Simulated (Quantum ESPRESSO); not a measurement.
**Monolayer CdCl2: surface electronic structure**

How far below the vacuum do the levels of monolayer CdCl2 lie, and where along the normal do they sit? Spin–orbit coupling is left out of the bands unless a step names it.

Program: Quantum ESPRESSO 7.5. Level of theory: DFT, PBEsol, plane waves, ultrasoft GBRV pseudopotentials, scalar-relativistic. Results are calculated unless marked as measured.

Report form: the programs' logs are mostly left out.

## (1) Set-up

Symmetry: P-4m2, No. 115, tetragonal system. Conventional cell: a = 4.077 Å, b = 4.077 Å, c = 5.347 Å, α = 90.00°, β = 90.00°, γ = 90.00°. Cd has 4 Cl at 2.49 Å nearest. Cl has 2 Cd at 2.49 Å nearest. Farther neighbours and most contacts between anions are not listed.

## (2) The crystal that the slab is cut from

The crystal itself, as given and without relaxation, is the reference for what the surface changes.

scf.in reads:

```
&control
  calculation = 'scf'
  prefix = 'pes'
  outdir = './tmp'
  pseudo_dir = './pp'
  tprnfor = .true.
  tstress = .true.
/
&system
  ibrav = 0
  nat = 3
  ntyp = 2
  ecutwfc = 40.0
  ecutrho = 200.0
  occupations = 'smearing'
  nbnd = 17
  smearing = 'fd'
  degauss = 0.00147
/
&electrons
  conv_thr = 1.8e-08
  mixing_beta = 0.5
  electron_maxstep = 120
/
ATOMIC_SPECIES
Cd 112.4140 cd_pbesol_v1.uspp.F.UPF
Cl 35.4500 cl_pbesol_v1.4.uspp.F.UPF
CELL_PARAMETERS angstrom
 4.077075690 0.000000000 0.000000000
 0.000000000 4.077075690 0.000000000
 0.000000000 0.000000000 5.346555530
ATOMIC_POSITIONS crystal
Cd 0.500000000 0.500000000 0.500000000
Cl 0.500000000 0.000000000 0.768851360
Cl 0.000000000 0.500000000 0.231148640
K_POINTS automatic
6 6 4 0 0 0
```

Started as:

```sh
OMP_NUM_THREADS=1 mpirun -n 4 pw.x -nk 4 -in scf.in > scf.out
```

It took 6.8 s on 4 MPI ranks of Arm Neoverse V1, shared host; 27 s of CPU time.

A gap read on the k-mesh alone can miss the band edges.

This step gave:

```
free energy       : -2464.1299 eV
Fermi energy      : 2.580 eV
pressure          : -0.954 GPa
gap on the k-mesh : 2.903 eV
```

At this level the gap is 2.90 eV on the k-mesh of the self-consistent run, which can miss the band edges.

## (3) Relaxation

System of this step: CdCl2. The cell holds 3 atoms: 2 Cl and 1 Cd. Cell: a = 4.077 Å, b = 4.077 Å, c = 17.875 Å, α = 90.0°, β = 90.0°, γ = 90.0°. It derives from CdCl2. How the cell was made: sheets cut from a layered crystal; 1 sheet. Regions: L1, 1 atom (1 Cl); L2, 1 atom (1 Cd); L3, 1 atom (1 Cl). Vacuum lies along c.

Levels and vacuum steps follow bond lengths, so the atoms are relaxed first. A dispersion term is on.

relax.in reads:

```
&control
  calculation = 'vc-relax'
  prefix = 'pes'
  outdir = './tmp'
  pseudo_dir = './pp'
  tprnfor = .true.
  nstep = 45
  forc_conv_thr = 0.00117
/
&system
  ibrav = 0
  nat = 3
  ntyp = 2
  ecutwfc = 40.0
  ecutrho = 200.0
  occupations = 'smearing'
  nbnd = 21
  smearing = 'fd'
  degauss = 0.00147
  vdw_corr = 'dft-d3'
  dftd3_version = 4
/
&electrons
  conv_thr = 1.8e-08
  mixing_beta = 0.3
  electron_maxstep = 120
  mixing_mode = 'local-TF'
/
&ions
/
&cell
  cell_dofree = '2Dxy'
/
ATOMIC_SPECIES
Cl 35.4500 cl_pbesol_v1.4.uspp.F.UPF
Cd 112.4140 cd_pbesol_v1.uspp.F.UPF
CELL_PARAMETERS angstrom
 4.077075690 0.000000000 0.000000000
 0.000000000 4.077075690 0.000000000
 0.000000000 0.000000000 17.874857451
ATOMIC_POSITIONS crystal
Cl 0.500000000 0.000000000 0.580416234
Cd 0.500000000 0.500000000 0.500000000
Cl 0.000000000 0.500000000 0.419583766
K_POINTS automatic
6 6 1 0 0 0
```

Started as:

```sh
OMP_NUM_THREADS=1 mpirun -n 4 pw.x -nk 4 -in relax.in > relax.out
```

Elapsed: 4.8 min, on 4 MPI ranks.

Step by step:

| step | energy less that of the first step (eV) | largest force (eV/Å) | volume (Å³) |
| --- | --- | --- | --- |
| 1 | 0.0000 | 0.1381 | 297.13 |
| 2 | -0.0026 | 0.1119 | 296.57 |
| 3 | -0.0050 | 0.0836 | 295.95 |
| 4 | -0.0080 | 0.0449 | 295.03 |
| 5 | -0.0113 | 0.0092 | 293.66 |
| 6 | -0.0143 | 0.0835 | 291.60 |
| 7 | -0.0157 | 0.1391 | 289.68 |
| 8 | -0.0170 | 0.1649 | 288.14 |
| 9 | -0.0189 | 0.1787 | 286.44 |
| 10 | -0.0221 | 0.1841 | 283.90 |
| 11 | -0.0270 | 0.1724 | 280.12 |
| 12 | -0.0328 | 0.1242 | 274.49 |
| 13 | -0.0354 | 0.0389 | 269.45 |
| 14 | -0.0356 | 0.0210 | 270.09 |
| 15 | -0.0324 | 0.0213 | 270.09 |

| cell as run | before | after | change |
| --- | --- | --- | --- |
| a (Å) | 4.077 | 3.887 | -4.7 % |
| b (Å) | 4.077 | 3.887 | -4.7 % |

The atoms that moved most (Å, along periodic axes as changes of fractional coordinates times the final cell, across vacuum about the mean position):

| atom | dx | dy | dz | length |
| --- | --- | --- | --- | --- |
| Cl1 | 0.000 | 0.000 | 0.075 | 0.075 |
| Cl3 | 0.000 | 0.000 | -0.075 | 0.075 |

Final coordinates:

```xyz
3
Lattice="3.8872 0.0000 0.0000 0.0000 3.8872 0.0000 0.0000 0.0000 17.8749" Properties=species:S:1:pos:R:3
Cl    1.9436    0.0000   10.4503
Cd    1.9436    1.9436    8.9374
Cl    0.0000    1.9436    7.4246
```

Numbers from this step:

```
free energy       : -2464.4372 eV
Fermi energy      : -2.607 eV
pressure          : 0.003 GPa
gap on the k-mesh : 3.677 eV
```

The relaxation ends with a largest force of 0.021 eV/Å.

## (4) Self-consistent run

The self-consistent run comes first.

scf.in reads:

```
&control
  calculation = 'scf'
  prefix = 'pes'
  outdir = './tmp'
  pseudo_dir = './pp'
  tprnfor = .true.
/
&system
  ibrav = 0
  nat = 3
  ntyp = 2
  ecutwfc = 40.0
  ecutrho = 200.0
  occupations = 'smearing'
  nbnd = 21
  smearing = 'fd'
  degauss = 0.00147
/
&electrons
  conv_thr = 1.8e-08
  mixing_beta = 0.3
  electron_maxstep = 120
  mixing_mode = 'local-TF'
/
ATOMIC_SPECIES
Cl 35.4500 cl_pbesol_v1.4.uspp.F.UPF
Cd 112.4140 cd_pbesol_v1.uspp.F.UPF
CELL_PARAMETERS angstrom
 3.887170260 0.000000000 0.000000000
 -0.000000000 3.887170260 0.000000000
 0.000000000 0.000000000 17.874857450
ATOMIC_POSITIONS crystal
Cl 0.500000000 0.000000000 0.584637160
Cd 0.500000000 0.500000000 0.500000000
Cl 0.000000000 0.500000000 0.415362840
K_POINTS automatic
8 8 1 0 0 0
```

Started as:

```sh
OMP_NUM_THREADS=1 mpirun -n 4 pw.x -nk 4 -in scf.in > scf.out
```

Run time: 27 s. Hardware: 4 MPI ranks; 1.8 min of CPU time.

Numbers from this step:

| Item | Value |
| --- | --- |
| free energy | -2464.1138 eV |

## (5) Planar potential and vacuum level

pp.x writes the bare plus Hartree potential and average.x takes its planar mean, whose flat part in the vacuum is the vacuum level.

pp.in reads:

```
&inputpp
  prefix = 'pes'
  outdir = './tmp'
  filplot = 'v.dat'
  plot_num = 11
/
```

average.in reads:

```
1
v.dat
1.0
400
3
3.779
```

Started as:

```sh
OMP_NUM_THREADS=1 pp.x -in pp.in > pp.out
OMP_NUM_THREADS=1 average.x < average.in > average.out
```

Run time: 2.2 s. Hardware: 1 MPI rank.

Numbers from this step:

* ionisation potential, upper face: 7.870 eV
* upper vacuum level less the lowest empty level (Kohn–Sham affinity): 4.192 eV
* ionisation potential, lower face: 7.870 eV

From the valence-band maximum. Planar mean, electrostatic potential against z:

| z (Å) | planar mean, electrostatic potential (eV) |
| --- | --- |
| 0 | 7.87 |
| 1 | 7.87 |
| 2 | 7.87 |
| 3 | 7.87 |
| 4 | 7.87 |
| 5 | 7.86 |
| 6 | 7.63 |
| 7 | 1.02 |
| 8 | 0.517 |
| 9 | -2.83 |
| 10 | -0.601 |
| 11 | 3.22 |
| 12 | 7.72 |
| 13 | 7.86 |
| 14 | 7.87 |
| 15 | 7.87 |
| 16 | 7.87 |
| 17 | 7.87 |

## (6) Projected DOS and spectra

projwfc.x splits the states by atom and shell, which the spectra need, since each shell has its own cross section.

projwfc.in reads:

```
&projwfc
  prefix = 'pes'
  outdir = './tmp'
  filpdos = 'pes'
  ngauss = 0
  degauss = 0.00882
  DeltaE = 0.05
  Emin = -32.61
  Emax = 9.39
/
```

Started as:

```sh
OMP_NUM_THREADS=1 mpirun -n 4 projwfc.x -in projwfc.in > projwfc.out
```

It took 1.1 s on 4 MPI ranks.

This step gave:

```
zero of energy                                 : valence-band maximum
gap from the DOS mesh                          : 3.677 eV
share of occupied states in no projected shell : 0.0023 of the occupied states in the window
```

The DOS has structure finer than the step of the table below, so its rows give means over 1 eV, whole bins alone (the curve runs from -13.7 to 9.51 eV). Peaks (eV: height): total -13.1: 13.8, -6.1: 18.6, -0.7: 9.07, 9.1: 5.61; Cl 3p -3.2: 2.42, -1.8: 3.12, -0.7: 8.39, -0.2: 4.81; Cd 4d -6.1: 17.8; Cl 3s -13.1: 11.8; Cd 5p -13.1: 1.38, 7.2: 2.57, 7.6: 2.32, 8.1: 1.08.

Table of DOS by E, zero at the valence-band maximum; means over each step; values in states/eV/cell:

| E (eV) | total | Cl 3p | Cd 4d | Cl 3s | Cd 5p | Cd 5s |
| --- | --- | --- | --- | --- | --- | --- |
| -13 | 3.98 | 0.0104 | 0.102 | 3.40 | 0.360 | 0.112 |
| -12 | 0 | 0 | 0 | 0 | 0 | 0 |
| -11 | 0 | 0 | 0 | 0 | 0 | 0 |
| -10 | 0 | 0 | 0 | 0 | 0 | 0 |
| -9 | 0 | 0 | 0 | 0 | 0 | 0 |
| -8 | 0 | 0 | 0 | 0 | 0 | 0 |
| -7 | 1.17 | 0.0914 | 1.07 | 0.00191 | 0.00106 | 0.00225 |
| -6 | 8.84 | 0.358 | 8.33 | 0.0814 | 0.0277 | 0.0159 |
| -5 | 0 | 0 | 0 | 0 | 0 | 0 |
| -4 | 0.0521 | 0.0344 | 7.2e-4 | 6.6e-4 | 0.00321 | 0.0128 |
| -3 | 1.90 | 1.27 | 0.0505 | 0.0606 | 0.0507 | 0.461 |
| -2 | 1.87 | 1.46 | 0.0524 | 0.0236 | 0.318 | 0.0148 |
| -1 | 5.73 | 5.10 | 0.266 | 0.0195 | 0.313 | 0.0141 |
| 0 | 2.45 | 2.34 | 0.0930 | 0.00156 | 0.00617 | 0.00130 |
| 1 | 0 | 0 | 0 | 0 | 0 | 0 |
| 2 | 0 | 0 | 0 | 0 | 0 | 0 |
| 3 | 0.00125 | 3.1e-4 | 0 | 9.7e-5 | 0 | 7.9e-4 |
| 4 | 0.395 | 0.104 | 1.4e-4 | 0.0303 | 0.0219 | 0.226 |
| 5 | 1.11 | 0.295 | 3.3e-4 | 0.0659 | 0.0886 | 0.627 |
| 6 | 0.655 | 0.149 | 0.00121 | 0.0334 | 0.150 | 0.285 |
| 7 | 2.16 | 0.255 | 0.00845 | 0.135 | 1.33 | 0.0420 |
| 8 | 2.88 | 0.202 | 0.00606 | 0.0317 | 1.05 | 0.0699 |
| 9 | 3.83 | 0.0800 | 0.00207 | 0.0309 | 0.604 | 0.0240 |

This run's widths, added to any smearing of the DOS itself: Gaussian 0.2 eV, Lorentzian 0.2 eV plus 0.08 an eV of depth. The intensity by binding energy, zero at the valence-band maximum; values in % of the maximum within 13 eV:

| binding energy (eV) | 21.2 eV | 100 eV | 1486.7 eV | 5950 eV |
| --- | --- | --- | --- | --- |
| -1.0 | 2.32 | 2.44 | 0.738 | 0.779 |
| -0.5 | 5.54 | 5.66 | 1.35 | 1.32 |
| 0.0 | 41.0 | 40.9 | 7.48 | 6.43 |
| 0.5 | 88.4 | 88.4 | 16.4 | 14.2 |
| 1.0 | 74.7 | 74.8 | 14.6 | 13.7 |
| 1.5 | 40.6 | 40.8 | 8.39 | 8.77 |
| 2.0 | 25.5 | 25.9 | 5.67 | 6.51 |
| 2.5 | 12.9 | 14.0 | 4.09 | 6.55 |
| 3.0 | 18.1 | 19.7 | 5.87 | 10.6 |
| 3.5 | 12.1 | 13.3 | 4.91 | 8.02 |
| 4.0 | 3.79 | 4.69 | 3.90 | 4.66 |
| 4.5 | 2.78 | 4.04 | 5.64 | 6.02 |
| 5.0 | 3.63 | 5.95 | 10.7 | 11.0 |
| 5.5 | 8.15 | 14.2 | 28.9 | 29.2 |
| 6.0 | 23.8 | 41.9 | 88.1 | 88.3 |
| 6.5 | 22.4 | 38.2 | 77.8 | 77.7 |
| 7.0 | 7.59 | 13.0 | 25.7 | 25.9 |
| 7.5 | 2.98 | 5.27 | 9.95 | 10.3 |
| 8.0 | 1.60 | 3.01 | 5.26 | 5.70 |
| 8.5 | 1.01 | 2.13 | 3.35 | 3.89 |
| 9.0 | 0.709 | 1.75 | 2.42 | 3.10 |
| 9.5 | 0.530 | 1.64 | 1.94 | 2.82 |
| 10.0 | 0.414 | 1.72 | 1.73 | 2.90 |
| 10.5 | 0.334 | 2.02 | 1.72 | 3.37 |
| 11.0 | 0.277 | 2.67 | 1.96 | 4.41 |
| 11.5 | - | 4.02 | 2.63 | 6.61 |
| 12.0 | - | 7.07 | 4.27 | 11.6 |
| 12.5 | - | 14.6 | 8.44 | 24.0 |
| 13.0 | - | 26.1 | 14.8 | 42.8 |
| 13.5 | - | 20.7 | 11.8 | 34.1 |

Maxima picked by a test of local sharpness, so broad peaks and shoulders can be missing; peaks within 0.45 eV of a curve's cut are left out. Valence peaks, by row:

| photon energy (eV) | binding energy (eV) | height (% of the maximum within 13 eV) | main shell | its share (%) |
| --- | --- | --- | --- | --- |
| 21.2 | 6.212 | 27.59 | Cd 4d | 80.46 |
| 21.2 | 3.162 | 19.18 | Cl 3p | 96.95 |
| 21.2 | 0.6617 | 100 | Cl 3p | 98.72 |
| 100 | 13.11 | 26.97 | Cl 3s | 97.37 |
| 100 | 6.212 | 48.02 | Cd 4d | 86.44 |
| 100 | 3.162 | 20.71 | Cl 3p | 88.74 |
| 100 | 0.7117 | 100 | Cl 3p | 97.49 |
| 1487 | 13.11 | 15.31 | Cl 3s | 91.21 |
| 1487 | 6.212 | 100 | Cd 4d | 98.58 |
| 1487 | 3.212 | 6.268 | Cl 3p | 40.21 |
| 1487 | 0.7117 | 18.92 | Cl 3p | 71.17 |
| 5950 | 13.11 | 44.34 | Cl 3s | 94.72 |
| 5950 | 6.212 | 100 | Cd 4d | 97.23 |
| 5950 | 3.162 | 11.35 | Cd 5s | 49.79 |
| 5950 | 0.7117 | 16.75 | Cl 3p | 62.2 |

Shapes are the site's partial DOS without matrix elements, which overweights lines from ligand s bands. The intensity by emission energy less the core level's binding energy, zero at the valence-band maximum; read off at these points; values in % of the unpolarised maximum:

| emission energy less the core level's binding energy (eV) | Cl K-beta | Cl K-beta, E along x | Cl K-beta, E along y | Cl K-beta, E along z | Cl L2,3 |
| --- | --- | --- | --- | --- | --- |
| -13.50 | 0.274 | 0.222 | 0.222 | 0.377 | 72.9 |
| -13.00 | 0.343 | 0.280 | 0.280 | 0.469 | 97.1 |
| -12.50 | 0.345 | 0.301 | 0.301 | 0.432 | 55.6 |
| -12.00 | 0.351 | 0.327 | 0.327 | 0.399 | 25.2 |
| -11.50 | 0.375 | 0.362 | 0.362 | 0.401 | 13.1 |
| -11.00 | 0.415 | 0.408 | 0.408 | 0.428 | 7.91 |
| -10.50 | 0.469 | 0.467 | 0.467 | 0.473 | 5.27 |
| -10.00 | 0.542 | 0.545 | 0.545 | 0.537 | 3.76 |
| -9.50 | 0.641 | 0.649 | 0.649 | 0.625 | 2.82 |
| -9.00 | 0.781 | 0.797 | 0.797 | 0.748 | 2.21 |
| -8.50 | 0.994 | 1.03 | 1.03 | 0.930 | 1.80 |
| -8.00 | 1.36 | 1.42 | 1.42 | 1.23 | 1.54 |
| -7.50 | 2.10 | 2.25 | 2.25 | 1.79 | 1.43 |
| -7.00 | 3.76 | 4.12 | 4.12 | 3.03 | 1.67 |
| -6.50 | 6.04 | 6.45 | 6.45 | 5.23 | 3.15 |
| -6.00 | 5.85 | 5.76 | 5.76 | 6.03 | 4.41 |
| -5.50 | 4.21 | 4.04 | 4.04 | 4.55 | 2.11 |
| -5.00 | 3.83 | 3.77 | 3.77 | 3.95 | 1.04 |
| -4.50 | 4.92 | 4.94 | 4.94 | 4.87 | 0.788 |
| -4.00 | 8.53 | 8.78 | 8.78 | 8.02 | 0.833 |
| -3.50 | 17.1 | 17.5 | 17.5 | 16.1 | 1.80 |
| -3.00 | 23.6 | 22.0 | 22.0 | 26.8 | 3.39 |
| -2.50 | 25.7 | 22.5 | 22.5 | 32.0 | 2.65 |
| -2.00 | 39.0 | 37.1 | 37.1 | 42.8 | 1.91 |
| -1.50 | 60.6 | 58.6 | 58.6 | 64.7 | 1.95 |
| -1.00 | 89.8 | 86.6 | 86.6 | 96.3 | 1.50 |
| -0.79 | 98.8 | 95.7 | 95.7 | 105 | 1.25 |
| -0.69 | 99.9 | 97.5 | 97.5 | 105 | 1.10 |
| -0.50 | 95.3 | 95.7 | 95.7 | 94.5 | 0.820 |
| 0.00 | 56.5 | 64.0 | 64.0 | 41.5 | 0.378 |
| 0.50 | 21.3 | 24.3 | 24.3 | 15.2 | 0.255 |
| 1.00 | 9.19 | 10.0 | 10.0 | 7.57 | 0.222 |

Sums over each group's atoms; left-over states aren't shared out by site. Site centres, by row:

| group | element | shell | occupied states | centre of occupied part (eV) | centre up to the window's top (eV) |
| --- | --- | --- | --- | --- | --- |
| layer 1 | Cl | 3s | 1.8 | -12.65 | -11.04 |
| layer 1 | Cl | 3p | 5.33 | -1.372 | -0.6553 |
| layer 2 | Cd | 4d | 9.968 | -6.055 | -6.03 |
| layer 2 | Cd | 5s | 0.6356 | -4.921 | 1.908 |
| layer 2 | Cd | 5p | 1.081 | -5.539 | 4.377 |
| layer 3 | Cl | 3s | 1.8 | -12.65 | -11.04 |
| layer 3 | Cl | 3p | 5.33 | -1.372 | -0.6553 |

Table of broadened DOS, unweighted empty DOS by E, zero at the valence-band maximum; read off at these points:

| E (eV) | broadened DOS, unweighted empty DOS (states/eV/cell) |
| --- | --- |
| -0.94 | 0 |
| -0.64 | 0 |
| -0.44 | 0 |
| -0.14 | 0 |
| -0.04 | 0 |
| 0.16 | 0 |
| 0.36 | 0 |
| 0.66 | 0 |
| 0.96 | 0 |
| 1.16 | 0 |
| 1.46 | 0 |
| 1.66 | 0 |
| 1.96 | 0 |
| 2.26 | 0 |
| 2.46 | 0 |
| 2.76 | 2.1e-5 |
| 3.06 | 0.00173 |
| 3.26 | 0.0142 |
| 3.56 | 0.117 |
| 3.86 | 0.348 |
| 4.06 | 0.473 |
| 4.36 | 0.647 |
| 4.66 | 1.00 |
| 4.86 | 1.19 |
| 4.96 | 1.23 |
| 5.16 | 1.15 |
| 5.46 | 0.978 |
| 5.66 | 0.928 |
| 5.96 | 0.662 |
| 6.26 | 0.438 |
| 6.46 | 0.553 |
| 6.76 | 1.29 |
| 6.96 | 2.16 |
| 7.26 | 3.22 |
| 7.46 | 3.46 |
| 7.56 | 3.44 |
| 7.76 | 2.97 |
| 8.06 | 2.42 |
| 8.36 | 2.73 |
| 8.56 | 2.74 |
| 8.86 | 3.21 |

Recipe: projected DOS times atomic cross section and asymmetry factor (unpolarised light, 90° from the beam), occupied states only, a Lorentzian width of 0.2 eV growing by 0.08 eV per eV of binding energy, and a resolution of 0.2 eV. Each atom is damped by exp[−depth/(λ cos θ)], θ = 75° from the normal, λ from the universal curve. Curves are cut 10 eV under the photon energy, above any shell that the free atom's threshold puts out of reach, or at the lower edge of the window: 11.2 eV at 21.2 eV, 13.7 eV at 100 eV, 13.7 eV at 1486.7 eV and 13.7 eV at 5950 eV. Matrix elements of the solid and inelastic losses aren't modelled, nor non-dipole terms, which matter above 3 keV.

Share of each shell in the spectrum's area (%), by photon energy:

| shell | 21.2 eV | 100 eV | 1486.7 eV | 5950 eV |
| --- | --- | --- | --- | --- |
| Cl 3s | 0.0 | 15.4 | 11.7 | 28.3 |
| Cl 3p | 84.0 | 62.1 | 12.2 | 7.6 |
| Cd 4d | 15.7 | 22.1 | 74.9 | 59.3 |
| Cd 5s | 0.0 | 0.3 | 0.7 | 3.6 |

(Continued in part 2 of 2.)

[Logs are printed without paths, hosts, clocks, repeated set-up lines and the standing remarks that a program may print on its own settings, such as how far it seeks lower states.]

[Hosts, paths, dates, database ids (printed as entryN), source tags and the programs' standing remarks are cut or masked in the printed files.]

[Maps of the electrostatic potential energy from the unnamed code leave out the sawtooth potential of an applied field or a dipole correction, so their vacuum need not be flat; work functions include it.]
